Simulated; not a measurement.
## MnTlF3: exchange against the Hubbard U, a fit and a prediction

How does one exchange coupling of MnTlF3 follow the Hubbard U? One row of the series is withheld as a test of the fit.

Calculated with an electronic-structure code; PBEsol with U = 4 eV on Mn d; plane-wave spin-polarised DFT, collinear, PAW, exchange couplings from one run's states; PAW set soft_1.

## Step 1: The starting structure

Symmetry: Cm, No. 8, monoclinic system. Conventional cell: a = 5.991 Å, b = 5.990 Å, c = 4.234 Å, α = 90.00°, β = 90.03°, γ = 90.00°. Nearest to Mn lie 6 F at 2.12 Å. Nearest to Tl lie 12 F at 2.96 to 3.03 Å. Nearest to F lie 2 Mn at 2.12 Å. Nearest to F lie 2 Mn at 2.12 Å. Farther neighbours and most contacts between anions are not listed.

## Step 2: The reference run

Input file input.yaml:

```yaml
crystal:
  lattice:
    - [5.9905769958, -5.990187503, 0.0]
    - [5.9905769958, 0.0, 0.0]
    - [2.9934303453, -2.9950937515, 4.2336875318]
  atoms:
    - { symbol: Mn, position: [0.755955265, 0.4977693, 0.48808947], spin: 4.2 }
    - { symbol: Mn, position: [0.255955265, 0.4977693, 0.48808947], spin: -4.2 }
    - { symbol: Tl, position: [0.5046616, 0.99551631, 0.9906768] }
    - { symbol: Tl, position: [0.0046616, 0.99551631, 0.9906768] }
    - { symbol: F, position: [0.007066185, 0.49752358, 0.48642039] }
    - { symbol: F, position: [0.507066185, 0.49752358, 0.48642039] }
    - { symbol: F, position: [0.50616307, 0.50078372, 0.98767386] }
    - { symbol: F, position: [0.00616307, 0.50078372, 0.98767386] }
    - { symbol: F, position: [0.506513425, 0.99807634, 0.48642039] }
    - { symbol: F, position: [0.006513425, 0.99807634, 0.48642039] }
magnetization:
  spin_polarized: true
kpoints:
  mp_grid: { grid: [3, 6, 6] }
  band_path:
    path:
      - [0.0, 0.0, 0.0]
      - [-0.7502379901, 0.0, -0.3751189951]
      - [-0.2497620099, 0.0, -0.6248810049]
      - [0.0, 0.0, -0.5]
      - [0.0, 0.0, 0.0]
      - [-0.5, -0.5, -0.5]
      - [-0.9998447627, -0.5, -0.7499223814]
    npoints: 11
hamiltonian:
  xc: pbesol
  hubbard:
    sites: [{ species: Mn, l: d, u_eff: 4.0, starting_ns: occupation_matrices }]
    projectors: ortho-atomic
  pseudopotentials: { kind: paw, paw: { folder: soft_1 }, xc_functional: pbe }
scf:
  occupations: { method: fermi_dirac, width: 0.05 }
  lower_state_search: "off"
output:
  write_bands: true
  eigenstates:
    nscf_kmesh: { grid: [3, 6, 6] }
    top_band: c98
    exchange_couplings: { magnetic: [{ species: Mn }] }
checkpoint:
  read: ground.run
```

Started as:

```
$ dft run input.yaml --threads 4 --pin off --max-ram 8192MiB --backend cpu --events-out ev --progress --plain --runs-dir out
```

Numbers of over 12 decimals in the logs are rounded to 6 here.

What it wrote:

```text
[...]
k-point 1 ↑: bands = [... 45 lower, 4.4809, 4.5351, 5.8974, 5.9167, 11.6984, 11.6991, 11.8263, 12.0409, ... 11 higher]
  k-point 2 ↑: bands = [... 45 lower, 4.7379, 5.0744, 5.7555, 5.8983, 10.1952, 11.0904, 11.0912, 12.1137, ... 11 higher]
  k-point 33 ↓: bands = [... 45 lower, 5.0105, 5.2236, 5.8784, 5.9597, 10.5083, 10.7341, 11.4701, 11.9420, ... 11 higher]
Occupation matrices written to <dir>
[key lines of the parts left out:]
SCF converged after 13 iterations
Magnetization: 0.0000 μB (49.0000 up, 49.0000 down)
Free energy (F): -35138.215186 eV
Fermi energy:    7.783819 eV
```

The job ended after 3.2 min (4 threads of AMD EPYC 9R14 (Zen 4), shared host; peak memory 2.2 GiB; 12 min of CPU time).

The state is antiferromagnetic, the couplings are taken by the formula for constrained moments, and E = −Σ J_ij e_i·e_j over ordered pairs of unit vectors. The series follows the Mn–Mn pairs at 4.24 Å that are the strongest in this run (other pairs at that distance have -1.73 to -1.73 meV and are not followed). The other runs read the same saved state with another U_eff and converge it again.

## Step 3: The series

| U (eV) | J (meV) | mean-field temperature (K) | largest moment (μB) | cheapest rotation on the mesh | gap |
| --- | --- | --- | --- | --- | --- |
| 0 | -5.185 | 232 | 4.11 | not negative | open |
| 2 | ? | ? | ? | ? | ? |
| 3 | -2.545 | 110 | 4.20 | not negative | open |
| 4 | -2.019 | 86.0 | 4.21 | not negative | open |
| 5 | -1.599 | 66.8 | 4.23 | not negative | open |
| 6 | -1.261 | 51.3 | 4.24 | not negative | open |

The cheapest rotation is the lowest energy of a small turn of the moments; a negative one marks a state that is not the lowest by its couplings. Wanted: J at U = 2 eV.

## Step 4: The fit

As a first guess: antiferromagnetic exchange by virtual hops, direct or through an anion, goes as t²/(U + Δ) in its simplest form, with a hopping t and an offset Δ that U does not change. Then 1/|J| is a straight line in U: 1/|J| = a + b U.

| x = U | y = 1/\|J\| | x − x̄ | y − ȳ | fit |
| --- | --- | --- | --- | --- |
| 0 | 0.1929 | -3.6 | -0.307 | 0.1523 |
| 3 | 0.3929 | -0.600 | -0.107 | 0.4420 |
| 4 | 0.4953 | 0.400 | -0.00460 | 0.5385 |
| 5 | 0.6254 | 1.4 | 0.125 | 0.6351 |
| 6 | 0.7930 | 2.4 | 0.293 | 0.7316 |

With x̄ = 3.6 and ȳ = 0.4999, least squares gives b = Σ(x − x̄)(y − ȳ)/Σ(x − x̄)² = 0.09655 and a = ȳ − b x̄ = 0.1523. At x = 2 the line gives y = 0.3454, so J = -2.90 meV.

## Step 5: Results

```
J predicted by the fit                     : -2.90 meV
J of the withheld run                      : -3.21 meV
mean-field temperature of the withheld run : 141 K
largest moment of the withheld run         : 4.17 μB
its cheapest rotation and gap              : not negative, open
```

**Reading.** The fit predicts -2.90 meV, and the withheld run gave -3.21 meV: a miss of 9.8 %. The line holds the rows used within 27 % of J, so this law does not describe the series. No offset Δ is read from this fit.

To bear in mind: Leaving out the upper third of the empty bands moves the rigid couplings by up to 9.1 % in these runs, a measure of how firm the rows are. Temperatures are mean-field values for classical spins, which lie above the model's own transition. Against total energies, these couplings put the other orders at 7.5 meV («antiferro q=(0,1/2,1/2) +−», self-consistent 6.1), 16 meV («antiferro q=(0,0,1/2) +−», self-consistent 13) and 23 meV («ferro +», self-consistent 21) a magnetic atom above «antiferro q=(1/2,1/2,1/2) +−» (free energies at a smearing of 0.05 eV; pairs out to 10.4 Å, the last 1 Å of which moves the sums by up to 0.033 meV; q in fractions of the reciprocal vectors of the smallest cell). The cell is a computed entry of a database, at its computed volume; whether it is the phase that this substance takes at low temperature was not checked, so the results belong to this structure alone. The program's own search for lower states was off in the run that this rests on.

[Logs and program files are shortened in this print: banners, set-up blocks, solver, clock and traceback lines can be left out without a mark of their own.]

[Logs are printed without paths, hosts, clocks, repeated set-up lines and the standing remarks that a program may print on its own settings, such as how far it seeks lower states.]

[Hosts, paths, dates, database ids (printed as entryN), source tags and the programs' standing remarks are cut or masked in the printed files.]

[Where a cell is said to come from a database of computed structures, the database is the Materials Project.]
